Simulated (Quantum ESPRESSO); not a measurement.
## VF4 with and without spin polarisation

Aim: the moments that VF4 holds when they start parallel.

Calculated with Quantum ESPRESSO 7.5; PBE; plane waves with GBRV 1.5 PBE potentials, no spin-orbit coupling.

## (1) The structure

The structure is monoclinic, space group C2/m (No. 12). Conventional cell: a = 5.664 Å, b = 7.542 Å, c = 3.023 Å, α = 90.00°, β = 90.59°, γ = 90.00°. Nearest to V lie 6 F at 1.74 to 1.94 Å. F has 1 V at 1.74 Å nearest. Nearest to F lie 2 V at 1.94 Å. Farther neighbours and most contacts between anions are not listed.

The cell comes from Materials Project 2023-11-01, a database of computed structures, and need not be the stable phase.

## (2) Run 1, typed as ferro +

The signs are those of the starting moments on the seeded atoms, the atoms that are given a moment.

ASE passes magmoms on as starting_magnetization. pw.x reads values of 1 or more as Bohr magnetons; where all are smaller, it reads them as fractions of the valence charge.

pw.py reads:

```python
from ase import Atoms
from ase.calculators.espresso import Espresso, EspressoProfile

atoms = Atoms(['V', 'F', 'F', 'F', 'F'],
    cell=[[2.83198252, -3.77089398, 0.0],
         [2.83198252, 3.77089398, 0.0],
         [-0.03109078, 0.0, 3.02308532]],
    scaled_positions=[[0.0, 0.0, 0.0],
         [0.76871491, 0.23128509, 0.0],
         [0.21553611, 0.21553611, 0.50452514],
         [0.78446389, 0.78446389, 0.49547486],
         [0.23128509, 0.76871491, 0.0]],
    pbc=True,
    magmoms=[2.0, 0.0, 0.0, 0.0, 0.0])
input_data = {
    'control': {'calculation': 'scf', 'prefix': 'pwscf', 'outdir': './tmp', 'disk_io': 'nowf'},
    'system': {'ecutwfc': 40.0, 'ecutrho': 280.0, 'nbnd': 31, 'occupations': 'smearing', 'smearing': 'fd', 'degauss': 0.00999582, 'nspin': 2},
    'electrons': {'conv_thr': 1e-08, 'electron_maxstep': 150, 'mixing_beta': 0.3},
}
atoms.calc = Espresso(
    profile=EspressoProfile(command='mpirun -n 2 pw.x -nk 2', pseudo_dir='pseudo'),
    pseudopotentials={'V': 'v_pbe_v1.4.uspp.F.UPF', 'F': 'f_pbe_v1.4.uspp.F.UPF'},
    input_data=input_data,
    kpts=(8, 8, 8),
    koffset=(0, 0, 0))
energy = atoms.get_potential_energy(force_consistent=True)
print(f'free energy: {energy:.6f} eV')
print('site moments (muB):', atoms.get_magnetic_moments().round(3))
```

espresso.pwi reads:

```
&CONTROL
   calculation      = 'scf'
   outdir           = './tmp'
   prefix           = 'pwscf'
   disk_io          = 'nowf'
   pseudo_dir       = 'pseudo'
/
&SYSTEM
   nbnd             = 31
   ecutwfc          = 40.0
   ecutrho          = 280.0
   occupations      = 'smearing'
   degauss          = 0.00999582
   smearing         = 'fd'
   nspin            = 2
   starting_magnetization(1) = 2.0
   starting_magnetization(2) = 0.0
   ntyp             = 2
   nat              = 5
   ibrav            = 0
/
&ELECTRONS
   electron_maxstep = 150
   conv_thr         = 1e-08
   mixing_beta      = 0.3
/
&IONS
/
&CELL
/
&FCP
/
&RISM
/
ATOMIC_SPECIES
V  50.9415 v_pbe_v1.4.uspp.F.UPF
F  18.998403163 f_pbe_v1.4.uspp.F.UPF

K_POINTS automatic
8 8 8  0 0 0

CELL_PARAMETERS angstrom
2.83198252000000 -3.77089398000000 0.00000000000000
2.83198252000000 3.77089398000000 0.00000000000000
-0.03109078000000 0.00000000000000 3.02308532000000

ATOMIC_POSITIONS angstrom
V  0.0000000000 0.0000000000 0.0000000000  
F  2.8319825200 -2.0265908729 0.0000000000  
F  1.2051029118 -0.0000000000 1.5252225443  
F  4.4277713482 0.0000000000 1.4978627757  
F  2.8319825200 2.0265908729 0.0000000000
```

Launch:

```console
OMP_NUM_THREADS=1 python3 pw.py > pw.log
```

The program printed:

```text
free energy: -4624.859858 eV
site moments (muB): [ 0.748 -0.034  0.014  0.014 -0.034]

--- espresso.pwo ---
Program PWSCF v.7.5 starts

Warning: card &CELL ignored
Warning: card &FCP ignored
Warning: card &RISM ignored

     Message from routine setup:
     using ibrav=0 with symmetry is DISCOURAGED, use correct ibrav instead

     K-points division:     npool     =       2
     Subspace diagonalization in iterative solution of the eigenvalue problem:

     G-vector sticks info
     --------------------
     sticks:   dense  smooth     PW     G-vecs:    dense   smooth      PW
     Sum        1697     965    309                34493    14907    2631

     Using Slab Decomposition

     bravais-lattice index     =            0
     lattice parameter (alat)  =       8.9118  a.u.
     unit-cell volume          =     435.7244 (a.u.)^3
     number of atoms/cell      =            5
     number of atomic types    =            2
     number of electrons       =        41.00
     number of Kohn-Sham states=           31
     kinetic-energy cutoff     =      40.0000  Ry
     charge density cutoff     =     280.0000  Ry
     scf convergence threshold =      1.0E-08
     mixing beta               =       0.3000
     number of iterations used =            8  plain     mixing
     Exchange-correlation=  SLA  PW   PBX  PBC
                           (   1   4   3   4   0   0   0)

     celldm(1)=   8.911770  celldm(2)=   0.000000  celldm(3)=   0.000000
     celldm(4)=   0.000000  celldm(5)=   0.000000  celldm(6)=   0.000000

     crystal axes: (cart. coord. in units of alat)
               a(1) = (   0.600517  -0.799612   0.000000 )
               a(2) = (   0.600517   0.799612   0.000000 )
               a(3) = (  -0.006593   0.000000   0.641040 )

     reciprocal axes: (cart. coord. in units 2 pi/alat)
               b(1) = (  0.832616 -0.625303  0.008563 )
               b(2) = (  0.832616  0.625303  0.008563 )
               b(3) = ( -0.000000  0.000000  1.559964 )

     PseudoPot. # 1 for V  read from file:
     v_pbe_v1.4.uspp.F.UPF
     Pseudo is Ultrasoft + core correction, Zval = 13.0
     Generated by new atomic code, or converted to UPF format
     Using radial grid of  853 points,  6 beta functions with:
                l(1) =   0
                l(2) =   0
                l(3) =   1
                l(4) =   1
                l(5) =   2
                l(6) =   2
     Q(r) pseudized with  8 coefficients,  rinner =    1.100   1.100   1.100
                                                       1.100   1.100

     PseudoPot. # 2 for F  read from file:
     f_pbe_v1.4.uspp.F.UPF
     Pseudo is Ultrasoft, Zval =  7.0
     Generated by new atomic code, or converted to UPF format
     Using radial grid of  799 points,  4 beta functions with:
                l(1) =   0
                l(2) =   0
                l(3) =   1
                l(4) =   1
     Q(r) pseudized with  8 coefficients,  rinner =    0.950   0.950   0.950

     atomic species   valence    mass     pseudopotential
     V                13.00    50.94150     V ( 1.00)
     F                 7.00    18.99840     F ( 1.00)

     Starting magnetic structure
     atomic species   magnetization
     V               0.154
     F               0.000

      4 Sym. Ops., with inversion, found

   Cartesian axes

     site n.     atom                  positions (alat units)
         1        V      tau(   1) = (   0.0000000   0.0000000   0.0000000  )
         2        F      tau(   2) = (   0.6005172  -0.4297352   0.0000000  )
         3        F      tau(   3) = (   0.2555401  -0.0000000   0.3234209  )
         4        F      tau(   4) = (   0.9389016   0.0000000   0.3176193  )
         5        F      tau(   5) = (   0.6005172   0.4297352   0.0000000  )

     number of k points=   150  Fermi-Dirac smearing, width (Ry)=  0.0100

     Number of k-points >= 100: set verbosity='high' to print them.

     Dense  grid:    34493 G-vectors     FFT dimensions: (  48,  48,  32)

     Smooth grid:    14907 G-vectors     FFT dimensions: (  36,  36,  24)

     Check: negative core charge=   -0.000001
     Generating pointlists ...
     new r_m :   0.1526 (alat units)  1.3597 (a.u.) for type    1
     new r_m :   0.1526 (alat units)  1.3597 (a.u.) for type    2

     Initial potential from superposition of free atoms

     starting charge      40.9988, renormalised to      41.0000

     negative rho (up, down):  7.550E-04 5.518E-04
     Starting wfcs are   26 randomized atomic wfcs +    5 random wfcs

     Self-consistent Calculation

     iteration #  1     ecut=    40.00 Ry     beta= 0.30
     Davidson diagonalization with overlap
     ethr =  1.00E-02,  avg # of iterations =  5.9

     negative rho (up, down):  7.675E-04 8.243E-04

     total energy              =    -339.62839233 Ry
     estimated scf accuracy    <       1.18125655 Ry

     total magnetization       =     1.00 Bohr mag/cell
     absolute magnetization    =     1.12 Bohr mag/cell

     iteration #  2     ecut=    40.00 Ry     beta= 0.30
     Davidson diagonalization with overlap
     ethr =  2.88E-03,  avg # of iterations =  1.9

     negative rho (up, down):  6.480E-04 8.762E-04

     total energy              =    -339.82388795 Ry
     estimated scf accuracy    <       0.45112518 Ry

     total magnetization       =     1.00 Bohr mag/cell
     absolute magnetization    =     1.56 Bohr mag/cell

     iteration #  3     ecut=    40.00 Ry     beta= 0.30
     Davidson diagonalization with overlap
     ethr =  1.10E-03,  avg # of iterations =  1.5

     negative rho (up, down):  5.856E-04 1.030E-03

     total energy              =    -339.90714879 Ry
     estimated scf accuracy    <       0.07070792 Ry

     total magnetization       =     1.00 Bohr mag/cell
     absolute magnetization    =     1.26 Bohr mag/cell

     [... further iterations left out ...]

     iteration # 10     ecut=    40.00 Ry     beta= 0.30
     Davidson diagonalization with overlap
     ethr =  2.37E-08,  avg # of iterations =  1.5

     negative rho (up, down):  4.820E-04 1.254E-03

     total energy              =    -339.92095933 Ry
     estimated scf accuracy    <       0.00000057 Ry

     total magnetization       =     1.00 Bohr mag/cell
     absolute magnetization    =     1.17 Bohr mag/cell

     iteration # 11     ecut=    40.00 Ry     beta= 0.30
     Davidson diagonalization with overlap
     ethr =  1.38E-09,  avg # of iterations =  2.0

     negative rho (up, down):  4.821E-04 1.254E-03

     total energy              =    -339.92095949 Ry
     estimated scf accuracy    <       0.00000060 Ry

     total magnetization       =     1.00 Bohr mag/cell
     absolute magnetization    =     1.17 Bohr mag/cell

     iteration # 12     ecut=    40.00 Ry     beta= 0.30
     Davidson diagonalization with overlap
     ethr =  1.38E-09,  avg # of iterations =  1.5

     negative rho (up, down):  4.820E-04 1.254E-03

     total energy              =    -339.92095958 Ry
     estimated scf accuracy    <       0.00000001 Ry

     total magnetization       =     1.00 Bohr mag/cell
     absolute magnetization    =     1.17 Bohr mag/cell

     iteration # 13     ecut=    40.00 Ry     beta= 0.30
     Davidson diagonalization with overlap
     ethr =  2.84E-11,  avg # of iterations =  2.0

     negative rho (up, down):  4.820E-04 1.254E-03

     Magnetic moment per site  (integrated on atomic sphere of radius R)
     atom   1 (R=0.153)  charge=  8.9324  magn=  0.7481
     atom   2 (R=0.153)  charge=  5.9212  magn= -0.0338
     atom   3 (R=0.153)  charge=  5.9460  magn=  0.0142
     atom   4 (R=0.153)  charge=  5.9460  magn=  0.0142
     atom   5 (R=0.153)  charge=  5.9212  magn= -0.0338

     End of self-consistent calculation

     Number of k-points >= 100: set verbosity='high' to print the bands.

     the Fermi energy is     3.6770 ev

!    total energy              =    -339.92095960 Ry
     estimated scf accuracy    <          1.1E-09 Ry
     smearing contrib. (-TS)   =      -0.00276943 Ry
     internal energy E=F+TS    =    -339.91819017 Ry

     The total energy is F=E-TS. E is the sum of the following terms:
     one-electron contribution =    -227.04725576 Ry
     hartree contribution      =     129.79226681 Ry
     xc contribution           =     -56.82346036 Ry
     ewald contribution        =    -185.83974085 Ry

     total magnetization       =     1.00 Bohr mag/cell
     absolute magnetization    =     1.17 Bohr mag/cell

     convergence has been achieved in  13 iterations

=------------------------------------------------------------------------------=
   JOB DONE.
=------------------------------------------------------------------------------=
```

The job ended after 2 min (2 MPI ranks of Arm Neoverse V2, shared host; peak memory 0.51 GiB).

Spin moment in the atom's sphere by atom:

```
atom  spin moment in the atom's sphere (μB)
  V1                                  0.748
  F2                                 -0.034
  F3                                  0.014
  F4                                  0.014
  F5                                 -0.034
```

This step gave:

| Item | Value |
| --- | --- |
| smearing term TS | 0.03768 eV |
| magnetization | 0.999 μB |
| absolute magnetization | 1.169 μB |
| final state | ferromagnetic |

## (3) Run 2 (no spin polarisation)

Edit pw.py of step 2 so:

```diff
@@ -12,7 +12,6 @@
          [0.23128509, 0.76871491, 0.0]],
-    pbc=True,
-    magmoms=[2.0, 0.0, 0.0, 0.0, 0.0])
+    pbc=True)
 input_data = {
     'control': {'calculation': 'scf', 'prefix': 'pwscf', 'outdir': './tmp', 'disk_io': 'nowf'},
-    'system': {'ecutwfc': 40.0, 'ecutrho': 280.0, 'nbnd': 31, 'occupations': 'smearing', 'smearing': 'fd', 'degauss': 0.00999582, 'nspin': 2},
+    'system': {'ecutwfc': 40.0, 'ecutrho': 280.0, 'nbnd': 30, 'occupations': 'smearing', 'smearing': 'fd', 'degauss': 0.00999582},
     'electrons': {'conv_thr': 1e-08, 'electron_maxstep': 150, 'mixing_beta': 0.3},
@@ -27,2 +26 @@
 print(f'free energy: {energy:.6f} eV')
-print('site moments (muB):', atoms.get_magnetic_moments().round(3))
```

Launch:

```console
OMP_NUM_THREADS=1 python3 pw.py > pw.log
```

The program printed:

```text
[banner, memory and clock lines left out]
free energy: -4624.547103 eV

--- espresso.pwo ---
Program PWSCF v.7.5 starts

Warning: card &CELL ignored
Warning: card &FCP ignored
Warning: card &RISM ignored

     Message from routine setup:
     using ibrav=0 with symmetry is DISCOURAGED, use correct ibrav instead

     bravais-lattice index     =            0
     lattice parameter (alat)  =       8.9118  a.u.
     unit-cell volume          =     435.7244 (a.u.)^3
     number of atoms/cell      =            5
     number of atomic types    =            2
     number of electrons       =        41.00
     number of Kohn-Sham states=           30
     kinetic-energy cutoff     =      40.0000  Ry
     charge density cutoff     =     280.0000  Ry
     scf convergence threshold =      1.0E-08
     mixing beta               =       0.3000
     number of iterations used =            8  plain     mixing
     Exchange-correlation=  SLA  PW   PBX  PBC
                           (   1   4   3   4   0   0   0)

     celldm(1)=   8.911770  celldm(2)=   0.000000  celldm(3)=   0.000000
     celldm(4)=   0.000000  celldm(5)=   0.000000  celldm(6)=   0.000000

     crystal axes: (cart. coord. in units of alat)
               a(1) = (   0.600517  -0.799612   0.000000 )
               a(2) = (   0.600517   0.799612   0.000000 )
               a(3) = (  -0.006593   0.000000   0.641040 )

     reciprocal axes: (cart. coord. in units 2 pi/alat)
               b(1) = (  0.832616 -0.625303  0.008563 )
               b(2) = (  0.832616  0.625303  0.008563 )
               b(3) = ( -0.000000  0.000000  1.559964 )

     PseudoPot. # 1 for V  read from file:
     v_pbe_v1.4.uspp.F.UPF
     Pseudo is Ultrasoft + core correction, Zval = 13.0

     PseudoPot. # 2 for F  read from file:
     f_pbe_v1.4.uspp.F.UPF
     Pseudo is Ultrasoft, Zval =  7.0

     atomic species   valence    mass     pseudopotential
     V                13.00    50.94150     V ( 1.00)
     F                 7.00    18.99840     F ( 1.00)

      4 Sym. Ops., with inversion, found

   Cartesian axes

     site n.     atom                  positions (alat units)
         1        V      tau(   1) = (   0.0000000   0.0000000   0.0000000  )
         2        F      tau(   2) = (   0.6005172  -0.4297352   0.0000000  )
         3        F      tau(   3) = (   0.2555401  -0.0000000   0.3234209  )
         4        F      tau(   4) = (   0.9389016   0.0000000   0.3176193  )
         5        F      tau(   5) = (   0.6005172   0.4297352   0.0000000  )

     number of k points=   150  Fermi-Dirac smearing, width (Ry)=  0.0100

     Number of k-points >= 100: set verbosity='high' to print them.

     Dense  grid:    34493 G-vectors     FFT dimensions: (  48,  48,  32)

     Smooth grid:    14907 G-vectors     FFT dimensions: (  36,  36,  24)

     Check: negative core charge=   -0.000001

     Initial potential from superposition of free atoms

     starting charge      40.9988, renormalised to      41.0000

     negative rho (up, down):  1.307E-03 0.000E+00
     Starting wfcs are   26 randomized atomic wfcs +    4 random wfcs

     Self-consistent Calculation

     iteration #  1     ecut=    40.00 Ry     beta= 0.30
     Davidson diagonalization with overlap
     ethr =  1.00E-02,  avg # of iterations =  5.8

     negative rho (up, down):  1.605E-03 0.000E+00

     total energy              =    -339.61430546 Ry
     estimated scf accuracy    <       1.18472609 Ry

     iteration #  2     ecut=    40.00 Ry     beta= 0.30
     Davidson diagonalization with overlap
     ethr =  2.89E-03,  avg # of iterations =  2.0

     negative rho (up, down):  1.532E-03 0.000E+00

     total energy              =    -339.80387141 Ry
     estimated scf accuracy    <       0.49326659 Ry

     [... further iterations left out ...]

     iteration # 11     ecut=    40.00 Ry     beta= 0.30
     Davidson diagonalization with overlap
     ethr =  4.44E-10,  avg # of iterations =  1.0

     negative rho (up, down):  1.742E-03 0.000E+00

     total energy              =    -339.89797250 Ry
     estimated scf accuracy    <       0.00000004 Ry

     iteration # 12     ecut=    40.00 Ry     beta= 0.30
     Davidson diagonalization with overlap
     ethr =  9.77E-11,  avg # of iterations =  2.0

     negative rho (up, down):  1.742E-03 0.000E+00

     End of self-consistent calculation

     Number of k-points >= 100: set verbosity='high' to print the bands.

     the Fermi energy is     4.0352 ev

!    total energy              =    -339.89797252 Ry
     estimated scf accuracy    <          1.4E-10 Ry
     smearing contrib. (-TS)   =      -0.01761800 Ry
     internal energy E=F+TS    =    -339.88035453 Ry

     The total energy is F=E-TS. E is the sum of the following terms:
     one-electron contribution =    -227.02211778 Ry
     hartree contribution      =     129.75286085 Ry
     xc contribution           =     -56.77135674 Ry
     ewald contribution        =    -185.83974085 Ry

     convergence has been achieved in  12 iterations
```

The job ended after 53 s (2 MPI ranks; peak memory 0.42 GiB).

Numbers from this step:

```
smearing term TS : 0.2397 eV
final state      : non-magnetic (no spin polarisation)
```

## (4) Ranking

An order is kept where moments of 0.15 μB or more survive with the typed signs; meshes match where a doubled cell samples the same k points as the first cell.

Orders:

```
               start    final state  typed order kept  energy over the lowest (meV a seeded atom)  largest site moment (μB)  net moment (μB a cell of the first run)  mesh matched  CPU time (s)
             ferro +  ferromagnetic               yes                                           0                    0.7481                                   0.9992           yes         239.5
no spin polarisation   non-magnetic                 -                                       312.8                         0                                        0           yes         106.1
```

## (5) Summary of results

| Quantity | Value |
| --- | --- |
| state found | ferromagnetic (from ferro +) |
| largest site moment | 0.748 μB |
| state without moments | 313 meV a seeded atom higher |

No opposed start was run, so this says nothing of the order that the crystal takes. Energies are free energies at an electronic temperature of 1580 K, which lowers moments and differences where the moments are itinerant. No Hubbard term acts here. In such compounds local and semilocal functionals without one often delocalise the d electrons, and can shrink or lose moments and miss the size, sign and order of the couplings. The smearing term is large for its width, so states at the Fermi level are partly filled: at this level the cell is a metal or has a gap of a few widths at most.

[Logs and program files are shortened in this print: banners, set-up blocks, solver, clock and traceback lines can be left out without a mark of their own.]

[Logs are printed without paths, hosts, clocks, repeated set-up lines and the standing remarks that a program may print on its own settings, such as how far it seeks lower states.]

[Hosts, paths, dates, database ids (printed as entryN), source tags and the programs' standing remarks are cut or masked in the printed files.]

[Where a cell is said to come from a database of computed structures, the database is the Materials Project.]
